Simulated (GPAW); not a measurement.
# Optical response of AlAs

Wanted: where AlAs starts to absorb, how strongly, and its refractive index.

Program: GPAW 26.7.0. Level of theory: DFT, PBE, plane-wave PAW (GPAW data sets), scalar-relativistic, RPA, optical limit. Results are calculated unless marked as measured.

**1. The starting structure**

The structure is cubic, space group F-43m (No. 216). Conventional cell: a = 5.661 Å, b = 5.661 Å, c = 5.661 Å, α = 90.00°, β = 90.00°, γ = 90.00°. As has 4 Al at 2.45 Å nearest. Nearest to Al lie 4 As at 2.45 Å. Farther neighbours are not listed.

**2. Ground state**

The self-consistent density comes first; it also tells whether there is a gap, which decides the occupations and the need for a Drude term.

This step: DFT, PBE, plane-wave PAW (GPAW data sets), scalar-relativistic, ground state (GPAW 26.7.0).

File gs.py:

```python
from ase import Atoms
from ase.dft.bandgap import bandgap
from gpaw import GPAW, PW, FermiDirac

atoms = Atoms(['As', 'Al'],
              cell=[[0.000000000000, 2.830400000000, 2.830400000000],
                    [2.830400000000, 0.000000000000, 2.830400000000],
                    [2.830400000000, 2.830400000000, 0.000000000000]],
              scaled_positions=[[0.750000000000, 0.750000000000, 0.750000000000],
                                [0.000000000000, 0.000000000000, 0.000000000000]],
              pbc=[True, True, True])
atoms.calc = GPAW(mode=PW(500), xc='PBE', kpts={'size': (8, 8, 8), 'gamma': True},
                  occupations=FermiDirac(0.05), maxiter=150, txt='gs.txt')
print('energy (eV)', atoms.get_potential_energy())
print('Fermi level (eV)', atoms.calc.get_fermi_level())
print('valence electrons', atoms.calc.get_number_of_electrons())
print('gap (eV)', bandgap(atoms.calc, output=None)[0])
print('direct gap (eV)', bandgap(atoms.calc, direct=True, output=None)[0])
atoms.calc.write('gs.gpw')
```

Launch:

```
$ OMP_NUM_THREADS=1 python gs.py
```

Numbers of over 12 decimals in the logs are rounded to 6 here.

Log:

```text
__  _  _
 | _ |_)|_||  |
 |__||  | ||/\| - 26.7.0

Versions:
  Python: 3.12.14
  ASE:    3.29.0
  Numpy:  2.5.5
  Scipy:  1.18.1
  Libxc:  7.0.0

Input parameters:
  mode=PW(ecut=500.0),
  kpts=MonkhorstPack(size=(8, 8, 8), gamma=True),
  maxiter=150,
  occupations=Occupations(name='fermi-dirac', width=0.05, fixmagmom=False),
  xc=XC(name='PBE')

Diagonalizing LCAO Hamiltonian
Converting LCAO to pw mode

                    As

       Al

Atoms  # Å, Bohr magnetons
|   | symbol |        x |        y |        z |    initial magnetic moments |
| 0 |     As | 4.245600 | 4.245600 | 4.245600 | ( 0.0000,  0.0000,  0.0000) |
| 1 |     Al | 0.000000 | 0.000000 | 0.000000 | ( 0.0000,  0.0000,  0.0000) |

Unit cell  # Å
| periodic |        x |        y |        z |  lengths |    angles |
|      yes | 0.000000 | 2.830400 | 2.830400 | 4.002790 | 60.000000 |
|      yes | 2.830400 | 0.000000 | 2.830400 | 4.002790 | 60.000000 |
|      yes | 2.830400 | 2.830400 | 0.000000 | 4.002790 | 60.000000 |

Number of symmetries: 24
Symmetry operations  # r_c * U_cc + t_c -> r_c
|    | kind |            matrix            |
|  0 |  E   |  1, 0, 0,  0, 1, 0,  0, 0, 1 |
|  1 |  σ   |  1, 0, 0,  0, 0, 1,  0, 1, 0 |
|  2 |  σ   |  1, 0,-1,  0, 1,-1,  0, 0,-1 |
|  3 |  C3  |  1, 0,-1,  0, 0,-1,  0, 1,-1 |
|  4 |  C3  |  1,-1, 0,  0,-1, 1,  0,-1, 0 |
|  5 |  σ   |  1,-1, 0,  0,-1, 0,  0,-1, 1 |
|  6 |  σ   |  0, 1, 0,  1, 0, 0,  0, 0, 1 |
|  7 |  C3  |  0, 1, 0,  0, 0, 1,  1, 0, 0 |
|  8 |  C2  |  0, 1,-1,  1, 0,-1,  0, 0,-1 |
|  9 |  S4  |  0, 1,-1,  0, 0,-1,  1, 0,-1 |
| 10 |  C3  |  0, 0, 1,  1, 0, 0,  0, 1, 0 |
| 11 |  σ   |  0, 0, 1,  0, 1, 0,  1, 0, 0 |
| 12 |  S4  |  0, 0,-1,  1, 0,-1,  0, 1,-1 |
| 13 |  C3  |  0, 0,-1,  0, 1,-1,  1, 0,-1 |
| 14 |  S4  |  0,-1, 1,  1,-1, 0,  0,-1, 0 |
| 15 |  C2  |  0,-1, 1,  0,-1, 0,  1,-1, 0 |
| 16 |  C3  |  0,-1, 0,  1,-1, 0,  0,-1, 1 |
| 17 |  S4  |  0,-1, 0,  0,-1, 1,  1,-1, 0 |
| 18 |  S4  | -1, 1, 0, -1, 0, 1, -1, 0, 0 |
| 19 |  C3  | -1, 1, 0, -1, 0, 0, -1, 0, 1 |
| 20 |  C3  | -1, 0, 1, -1, 1, 0, -1, 0, 0 |
| 21 |  S4  | -1, 0, 1, -1, 0, 0, -1, 1, 0 |
| 22 |  σ   | -1, 0, 0, -1, 1, 0, -1, 0, 1 |
| 23 |  C2  | -1, 0, 0, -1, 0, 1, -1, 1, 0 |

BZ-sampling:
  Number of BZ points: 512
  Number of IBZ points: 29

  Monkhorst-Pack size: [8, 8, 8]
  Monkhorst-Pack shift: [0.0625, 0.0625, 0.0625]

K-points  # in reciprocal-cell coordinates
|     |                                coordinates |     weight |
|   0 | (  0.00000000,   0.00000000,   0.00000000) | 0.00195312 |
|   1 | (  0.12500000,   0.12500000,   0.00000000) | 0.01171875 |
|   2 | (  0.12500000,   0.12500000,   0.12500000) | 0.01562500 |
|   3 | (  0.25000000,   0.12500000,   0.12500000) | 0.02343750 |
|   4 | (  0.25000000,   0.25000000,   0.00000000) | 0.01171875 |
|   5 | (  0.25000000,   0.25000000,   0.12500000) | 0.04687500 |
|   6 | (  0.25000000,   0.25000000,   0.25000000) | 0.01562500 |
|   7 | (  0.37500000,   0.25000000,  -0.37500000) | 0.04687500 |
|   8 | (  0.37500000,   0.25000000,   0.12500000) | 0.04687500 |
|   9 | (  0.37500000,   0.25000000,   0.25000000) | 0.04687500 |
| ... |                                            |            |
|  28 | (  0.50000000,   0.50000000,   0.50000000) | 0.00781250 |

Plane wave coefficients: 1174
Cutoff: 500.0 eV

Spin-components: 1 (collinear spins)
Bands:           8
Projectors:      10
Spin-degeneracy: 2
Datatype:        complex128

Parallelization:
  kpt:    1
  domain: 1
  band:   1

Density:
  Valence electrons: 8.0
  Components: 1
  Grid points: [21 21 21]
  Charge: 0.0  # |e|

Potential:
  Grid points: [21 21 21]

species:
  As:
    name:    Arsenic
    id:
    Z:       33.0
    valence: 5
    core:    28
    charge:  0.0  # [|e|]
    compensation charges:
      type: gauss
      rc: 0.33  # [Å]
      lmax: 2
    cutoffs:
      filter: 1.87  # [Å]
      core: 2.96  # [Å]
    projectors
    | kind |    occ | energy [eV] | rcut [Å] |
    |   4s |  2.000 |     -14.487 |    1.058 |
    |   4p |  3.000 |      -5.196 |    1.058 |
    |    s |        |      12.725 |    1.058 |
    |    p |        |      22.016 |    1.058 |
    |    d |        |       0.000 |    1.058 |

    Using partial waves for As as LCAO basis

  Al:
    name:    Aluminium
    id:
    Z:       13.0
    valence: 3
    core:    10
    charge:  0.0  # [|e|]
    compensation charges:
      type: gauss
      rc: 0.34  # [Å]
      lmax: 2
    cutoffs:
      filter: 1.91  # [Å]
      core: 2.36  # [Å]
    projectors
    | kind |    occ | energy [eV] | rcut [Å] |
    |   3s |  2.000 |      -7.753 |    1.085 |
    |   3p |  1.000 |      -2.712 |    1.085 |
    |    s |        |      19.459 |    1.085 |
    |    p |        |      24.499 |    1.085 |
    |    d |        |       0.000 |    1.085 |

    Using partial waves for Al as LCAO basis

Reference energy: -68106.396865  # eV

eigensolver:
  PPCG
  Converge bands: occupied
  niter=2

density mixing:
  MSR1-Mixer
  Pratt-step length: 0.05
  Maximum mixing coefficient: 0.75
  Old densities: 10
  SVD Regularization: 0.005
  Good broyden scale: 1.0
  Trust region scale: 1.0
  Backstep threshold: 4.0
  History deletion threshold: 6.0
  Fourier metric: weight=20.0, sigma=0.015

occupation numbers:
  Fermi-Dirac:
    width: 0.0500  # eV

poisson solver:
  ecut: 4000.0  # eV

xc functional:
  name: PBE with 2 nearest neighbor stencil

convergence criteria:
- Maximum [total energy] change in last 3 cyles: 0.0005 eV / valence electron
- Maximum integral of absolute [dens]ity change: 0.0001 electrons / valence electron
- Maximum integral of absolute [eigenst]ate change: 4e-08 eV^2 / valence electron
maximum number of iterations: 150

SCF iterations
|iter     |      energy | eigst |  dens |
|iter:   1||   -9.476402 | -0.44 |       |
|iter:   2||   -9.452727 | -2.52 | -0.83 |
|iter:   3||   -9.349952 | -1.93 | -0.86 |
|iter:   4||   -9.350848 | -3.32 | -1.47 |
|iter:   5||   -9.350982c| -4.39 | -2.02 |
|iter:   6||   -9.350998c| -5.86 | -2.81 |
|iter:   7||   -9.350999c| -7.32 | -3.69 |
|iter:   8||   -9.351000c| -8.19c| -4.11c|

Converged in 8 steps
SCF loop duration: 5.483 s (0.685 s/step)
Energy contributions relative to reference atoms: (reference = -68106.396865)

Energy contributions:
  Kinetic:          19.516559
  Coulomb:         -17.298616
  Zero:             -0.014530
  External:          0.000000
  Xc:              -11.554412
  Entropy:          -0.000000
  Spinorbit:         0.000000
  ----------------------------
  Free energy:      -9.351000
  Extrapolated:     -9.351000

dipole moment: (-6.365442, -6.365442, -6.365442)  # |e|*Ang

Fermi level: 5.033
Eigenvalues  # (at kpt = [0.000, 0.000, 0.000])
| band index |      eig [eV] | occ [0-2] |
|          0 |        -7.551 |     2.000 |
|          1 |         4.309 |     2.000 |
|          2 |         4.309 |     2.000 |
|          3 |         4.309 |     2.000 |
|          4 |         6.373 |     0.000 |
|          5 |         8.602 |     0.000 |
|          6 |         8.602 |     0.000 |
|          7 |         8.602 |     0.000 |

Gap: 1.432 eV
Transition (v -> c):
  (s=0, k=0, n=3, [0.00, 0.00, 0.00]) -> (s=0, k=24, n=4, [0.50, 0.50, 0.00])
Direct/indirect transitions are different
Direct gap: 2.064 eV
Transition at: (s=0, k=0, n=3, [0.00, 0.00, 0.00])

--- standard output ---
energy (eV) -9.351000
Fermi level (eV) 5.033320
valence electrons 8.0
gap (eV) 1.432246
direct gap (eV) 2.063955
```

Wall time 7 s (1 thread of Arm Neoverse V1, shared host); peak memory 0.13 GiB.

Numbers from this step:

```
energy                 : -9.351 eV
Fermi energy           : 5.033 eV
gap on the k-mesh      : 1.432 eV
direct gap on the mesh : 2.064 eV
electrons              : 8
```

There is a gap, 1.43 eV on this mesh (points off the mesh can give less), so no carriers' term is needed.

**3. Bands for the response**

The response needs many more empty bands than the density does.

This step: DFT, PBE, plane-wave PAW (GPAW data sets), scalar-relativistic, bands at fixed density (GPAW 26.7.0).

File nscf.py:

```python
from ase.dft.bandgap import bandgap
from gpaw import GPAW, FermiDirac

calc = GPAW('gs.gpw').fixed_density(kpts={'size': (14, 14, 14), 'gamma': True}, nbands=49, convergence={'bands': 43},
                                    occupations=FermiDirac(0.001), txt='nscf.txt')
print('gap (eV)', bandgap(calc, output=None)[0])
print('direct gap (eV)', bandgap(calc, direct=True, output=None)[0])
print('top band over the Fermi level (eV)', min(calc.get_eigenvalues(kpt=k)[42] for k in range(len(calc.get_ibz_k_points()))) - calc.get_fermi_level())
calc.write('full.gpw', mode='all')
```

Launch:

```
$ OMP_NUM_THREADS=1 python nscf.py
```

Log:

```text
Diagonalizing LCAO Hamiltonian
Converting LCAO to pw mode
convergence criteria:
- Maximum integral of absolute [eigenst]ate change: 4e-08 eV^2 / valence electron
maximum number of iterations: 150

SCF iterations
|iter     |      energy | eigst |  dens |
|iter:   1||             | +4.16 |       |
|iter:   2||             | +2.86 |       |
|iter:   3||             | +1.87 |       |
|iter:   4||             | +0.70 |       |
|iter:   5||             | -0.38 |       |
|iter:   6||             | -1.39 |       |
|iter:   7||             | -2.28 |       |
|iter:   8||             | -3.20 |       |
|iter:   9||             | -4.06 |       |
|iter:  10||             | -5.01 |       |
|iter:  11||             | -5.89 |       |
|iter:  12||             | -6.69 |       |
|iter:  13||             | -7.22 |       |
|iter:  14||             | -7.64c|       |
SCF steps: 14
  __  _  _
 | _ |_)|_||  |
 |__||  | ||/\| - 26.7.0

Versions:
  Python: 3.12.14
  ASE:    3.29.0
  Numpy:  2.5.5
  Scipy:  1.18.1
  Libxc:  7.0.0

Input parameters:
  mode=PW(ecut=500.0),
  convergence={'bands': 43},
  gpts=array([21, 21, 21]),
  kpts=MonkhorstPack(size=(14, 14, 14), gamma=True),
  maxiter=150,
  nbands=49,
  occupations=Occupations(name='fermi-dirac', width=0.001, fixmagmom=False),
  parallel={},
  xc=XC(name='PBE')

--- standard output ---
gap (eV) 1.432246
direct gap (eV) 2.063955
top band over the Fermi level (eV) 41.451443
```

Wall time 2.8 min (1 thread); peak memory 0.25 GiB.

**4. Dielectric function, RPA**

Local fields let the induced charge screen the field inside the cell, which as a rule lowers ε, most along directions where the density is uneven.

This step: DFT, PBE, plane-wave PAW (GPAW data sets), scalar-relativistic, RPA, optical limit (GPAW 26.7.0).

File df.py:

```python
from gpaw.response.df import DielectricFunction

df = DielectricFunction('full.gpw', frequencies={'type': 'nonlinear', 'domega0': 0.03, 'omega2': 8},
                        ecut=60,
                        eta=0.2,
                        nbands=43,
                        txt='df.txt')
for direction in ['x']:
    df.get_dielectric_function(xc='RPA', direction=direction, filename=f'df_{direction}.csv')
```

Launch:

```
$ OMP_NUM_THREADS=1 python df.py
```

Log:

```text
Using integrator: PointIntegrator
NonLinearFrequencyDescriptor(from 0.000 to 59.990 eV, 488 points)
Nonperiodic BCs:  [False False False]
Using integrator: PointIntegrator
NonLinearFrequencyDescriptor(from 0.000 to 59.990 eV, 488 points)
Nonperiodic BCs:  [False False False]

Calculating chi0 body with:
    Ground state adapter containing:
    Number of spins: 1
    Number of kpoints: 2744
    Number of irreducible kpoints: 104
    Number of completely occupied states: 4
    Number of partially occupied states: 4

    Linear response parametrization:
    q_c: [0.0, 0.0, 0.0]
    Number of frequency points: 488
    Planewave cutoff: 60.0
    Number of bands: 43
    Number of planewaves: 59
    Broadening (eta): 0.2

Integrating chi0 body.

Symmetries of q_c:
    Direct symmetries (Uq -> q): 24
    Indirect symmetries (TUq -> q): 24
In total 48 allowed symmetries.

104 groups of equivalent kpoints. 96.209913% reduction.

Integral kind: spectral function

Calculating chi0 optical extensions with:
    Ground state adapter containing:
    Number of spins: 1
    Number of kpoints: 2744
    Number of irreducible kpoints: 104
    Number of completely occupied states: 4
    Number of partially occupied states: 4

    Linear response parametrization:
    Number of frequency points: 488
    Planewave cutoff: 60.0
    Number of bands: 43
    Number of planewaves: 59
    Broadening (eta): 0.2
Integrating chi0 head and wings.

Symmetries of q_c:
    Direct symmetries (Uq -> q): 24
    Indirect symmetries (TUq -> q): 24
In total 48 allowed symmetries.

104 groups of equivalent kpoints. 96.209913% reduction.

Integral kind: spectral function wings
```

Run time: 14 s. Hardware: 1 thread; peak memory 0.28 GiB.

Read-outs, printed or worked out from the files:

```
electronic dielectric constant ε∞, mean over x, y and z (by symmetry where fewer were run) : 8.530
main peak of Im epsilon, first axis                                                        : 4.174 eV
centre of weight of the strongest loss peak in the window                                  : 15.72 eV
```

Some rows of df_x.csv (energy; Re and Im without local fields; Re and Im with them):

```text
0.000000, 9.783113, -0.000000, 8.529603, 0.000000
0.619237, 9.972165, 0.127098, 8.686254, 0.105333
1.279498, 10.671836, 0.322617, 9.266439, 0.267996
1.984998, 12.381584, 0.948904, 10.681081, 0.811612
2.740552, 16.146719, 3.516078, 13.680949, 2.934147
3.551683, 16.456528, 12.066485, 13.531098, 9.632650
4.424758, 1.817359, 20.910106, 3.385195, 16.979313
5.367152, -3.210643, 11.858934, -1.784708, 9.816198
6.387465, -5.423421, 6.066271, -4.139358, 6.029625
7.495775, -3.392579, 3.473800, -2.493550, 3.319434
8.703980, -2.711970, 2.137203, -2.053752, 2.366707
10.026223, -1.861973, 1.250779, -1.458685, 1.519379
11.479449, -1.111281, 0.658072, -0.967444, 0.832073
13.084136, -0.511076, 0.391496, -0.429803, 0.434696
14.865263, -0.156981, 0.306165, -0.050532, 0.323758
16.853625, 0.093662, 0.196380, 0.173659, 0.253154
19.087623, 0.281945, 0.129706, 0.336158, 0.189105
21.615770, 0.446734, 0.098044, 0.499733, 0.134614
24.500258, 0.556836, 0.076345, 0.621592, 0.130487
27.822136, 0.654730, 0.037945, 0.652432, 0.107924
31.689054, 0.743883, 0.020620, 0.733414, 0.041927
```

Values under the direct gap are tails of Lorentzian lines. Table of Im ε, E ∥ x by photon energy; read off at these points:

| photon energy (eV) | Im ε, E ∥ x |
| --- | --- |
| 0.0 | 0 |
| 1.0 | 0.187 |
| 2.0 | 0.835 |
| 3.0 | 5.72 |
| 4.0 | 16.9 |
| 4.2 | 19.0 |
| 5.0 | 11.1 |
| 6.0 | 8.09 |
| 7.0 | 4.38 |
| 8.0 | 3.08 |
| 9.0 | 2.03 |
| 10.0 | 1.53 |
| 11.0 | 0.926 |
| 12.0 | 0.659 |
| 13.0 | 0.444 |
| 14.0 | 0.374 |
| 15.0 | 0.318 |
| 16.0 | 0.312 |
| 17.0 | 0.247 |
| 18.0 | 0.215 |
| 19.0 | 0.195 |
| 20.0 | 0.173 |
| 21.0 | 0.145 |
| 22.0 | 0.132 |
| 23.0 | 0.126 |
| 24.0 | 0.127 |
| 25.0 | 0.141 |
| 26.0 | 0.129 |
| 27.0 | 0.112 |
| 28.0 | 0.105 |
| 29.0 | 0.0786 |
| 30.0 | 0.0656 |
| 31.0 | 0.0474 |
| 32.0 | 0.0433 |
| 33.0 | 0.0433 |
| 34.0 | 0.0435 |
| 35.0 | 0.0443 |
| 36.0 | 0.0360 |

The Re ε, E ∥ x by photon energy:

photon energy (eV), Re ε, E ∥ x and a bar from the least value:
```
        0        8.5 ######################
        2       10.7 ##########################
        4       12.6 ##############################
        6       -2.5 
        8       -2.5 
       10       -1.5 ##
       12       -0.8 ###
       14       -0.2 #####
       16        0.1 #####
       18        0.3 ######
       20        0.4 ######
       22        0.5 ######
       24        0.6 ######
       26        0.6 ######
       28        0.7 ######
       30        0.7 ######
       32        0.7 ######
       34        0.8 #######
       36        0.8 #######
```

Values under the direct gap are tails of Lorentzian lines. The Im ε, E ∥ x by photon energy; read off at these points:

| photon energy (eV) | without local fields | with local fields |
| --- | --- | --- |
| 0.0 | 0 | 0 |
| 1.0 | 0.226 | 0.187 |
| 2.0 | 0.975 | 0.835 |
| 3.0 | 6.88 | 5.72 |
| 4.0 | 22.6 | 16.9 |
| 4.2 | 24.1 | 19.0 |
| 5.0 | 12.4 | 11.1 |
| 6.0 | 9.19 | 8.09 |
| 7.0 | 4.61 | 4.38 |
| 8.0 | 2.91 | 3.08 |
| 9.0 | 1.81 | 2.03 |
| 10.0 | 1.27 | 1.53 |
| 11.0 | 0.726 | 0.926 |
| 12.0 | 0.545 | 0.659 |
| 13.0 | 0.395 | 0.444 |
| 14.0 | 0.352 | 0.374 |
| 15.0 | 0.308 | 0.318 |
| 16.0 | 0.257 | 0.312 |
| 17.0 | 0.196 | 0.247 |
| 18.0 | 0.209 | 0.215 |
| 19.0 | 0.131 | 0.195 |
| 20.0 | 0.134 | 0.173 |
| 21.0 | 0.105 | 0.145 |
| 22.0 | 0.0895 | 0.132 |
| 23.0 | 0.0858 | 0.126 |
| 24.0 | 0.0845 | 0.127 |
| 25.0 | 0.0687 | 0.141 |
| 26.0 | 0.0455 | 0.129 |
| 27.0 | 0.0454 | 0.112 |
| 28.0 | 0.0361 | 0.105 |
| 29.0 | 0.0293 | 0.0786 |
| 30.0 | 0.0244 | 0.0656 |
| 31.0 | 0.0214 | 0.0474 |
| 32.0 | 0.0211 | 0.0433 |
| 33.0 | 0.0206 | 0.0433 |
| 34.0 | 0.0192 | 0.0435 |
| 35.0 | 0.0178 | 0.0443 |
| 36.0 | 0.0142 | 0.0360 |

Refractive index n and extinction k against photon energy:

| photon energy (eV) | n | k |
| --- | --- | --- |
| 0 | 2.92 | 0 |
| 1 | 2.99 | 0.0313 |
| 2 | 3.28 | 0.127 |
| 3 | 3.86 | 0.741 |
| 4 | 4.11 | 2.06 |
| 5 | 2.03 | 2.75 |
| 6 | 1.73 | 2.34 |
| 7 | 1.07 | 2.05 |
| 8 | 0.857 | 1.80 |
| 9 | 0.660 | 1.54 |
| 10 | 0.572 | 1.34 |
| 11 | 0.402 | 1.15 |
| 12 | 0.350 | 0.942 |
| 13 | 0.300 | 0.740 |
| 14 | 0.338 | 0.553 |
| 15 | 0.389 | 0.408 |
| 16 | 0.464 | 0.337 |
| 17 | 0.503 | 0.246 |
| 18 | 0.591 | 0.182 |
| 19 | 0.595 | 0.164 |
| 20 | 0.661 | 0.131 |
| 21 | 0.687 | 0.105 |
| 22 | 0.722 | 0.0915 |
| 23 | 0.757 | 0.0831 |
| 24 | 0.785 | 0.0811 |
| 25 | 0.802 | 0.0881 |
| 26 | 0.790 | 0.0815 |
| 27 | 0.810 | 0.0694 |
| 28 | 0.811 | 0.0646 |
| 29 | 0.821 | 0.0479 |
| 30 | 0.831 | 0.0395 |
| 31 | 0.845 | 0.0281 |
| 32 | 0.862 | 0.0251 |
| 33 | 0.869 | 0.0249 |
| 34 | 0.878 | 0.0248 |
| 35 | 0.883 | 0.0251 |
| 36 | 0.885 | 0.0203 |

The reflectivity at normal incidence, E ∥ x by photon energy; read off at these points:

photon energy (eV), reflectivity at normal incidence, E ∥ x (%) and a bar:
```
      0.0       24.0 #############
      2.0       28.4 ################
      4.0       45.8 #########################
      4.8       54.0 ##############################
      6.0       46.6 ##########################
      6.3       53.6 ##############################
      8.0       48.7 ###########################
     10.0       46.3 ##########################
     10.9       51.7 #############################
     12.0       48.3 ###########################
     14.0       35.4 ####################
     16.0       17.8 ##########
     18.0        7.8 ####
     20.0        4.8 ##
     22.0        2.9 #
     24.0        1.7 #
     26.0        1.6 #
     28.0        1.2 
     30.0        0.9 
     32.0        0.6 
     34.0        0.4 
     36.0        0.4
```

From ε follow the optical constants at some laser and lamp lines:

| wavelength (nm) | n | k | R (%) | 1/α |
| --- | --- | --- | --- | --- |
| 1550 | 2.97 | 0.024 | 24.6 | 5.2 µm |
| 1064 | 3.02 | 0.038 | 25.3 | 2.2 µm |
| 800 | 3.11 | 0.061 | 26.4 | 1.0 µm |
| 633 | 3.26 | 0.118 | 28.2 | 426 nm |
| 450 | 3.74 | 0.408 | 33.9 | 88 nm |
| 405 | 3.85 | 0.804 | 36.3 | 40 nm |
| 365 | 3.87 | 1.140 | 38.1 | 25 nm |

Below the direct gap, k and the depth come from the tails of the Lorentzian lines, not from transitions.

Rows near the edge hang on the gap, which this functional as a rule makes too small, and phonon-assisted absorption is left out.

**5. Results**

```json
{
  "electronic dielectric constant ε∞, mean over x, y and z (by symmetry where fewer were run) (RPA)": "8.53",
  "main peak of Im epsilon, first axis": "4.17 eV",
  "centre of weight of the strongest loss peak in the window, first axis": "15.7 eV"
}
```

In words: At this level (PBE, RPA) AlAs has ε∞ = 8.53 and n = 2.97 at 1550 nm, and Im ε peaks at 4.2 eV. On the mesh the gap is 1.43 eV and the least direct gap 2.06 eV, so on this mesh the band edges lie at different points. Local fields change the static value along x from 9.78 to 8.53 (-13 %). Distinct maxima of Im ε, read by a parabola through the highest points, lie at 4.17 eV (19) and 4.64 eV (18). Excitons and phonon-assisted transitions are missing; PBE gaps are as a rule too small, which pulls the onset down and ε∞ up. The sum runs over mesh points, so small or evenly spaced maxima can still be ripples of the mesh.

[Machine, clock and banner lines and Python warnings are left out of the logs.]

[Logs are printed without paths, hosts, clocks, repeated set-up lines and the standing remarks that a program may print on its own settings, such as how far it seeks lower states.]

[Hosts, paths, dates, database ids (printed as entryN), source tags and the programs' standing remarks are cut or masked in the printed files.]
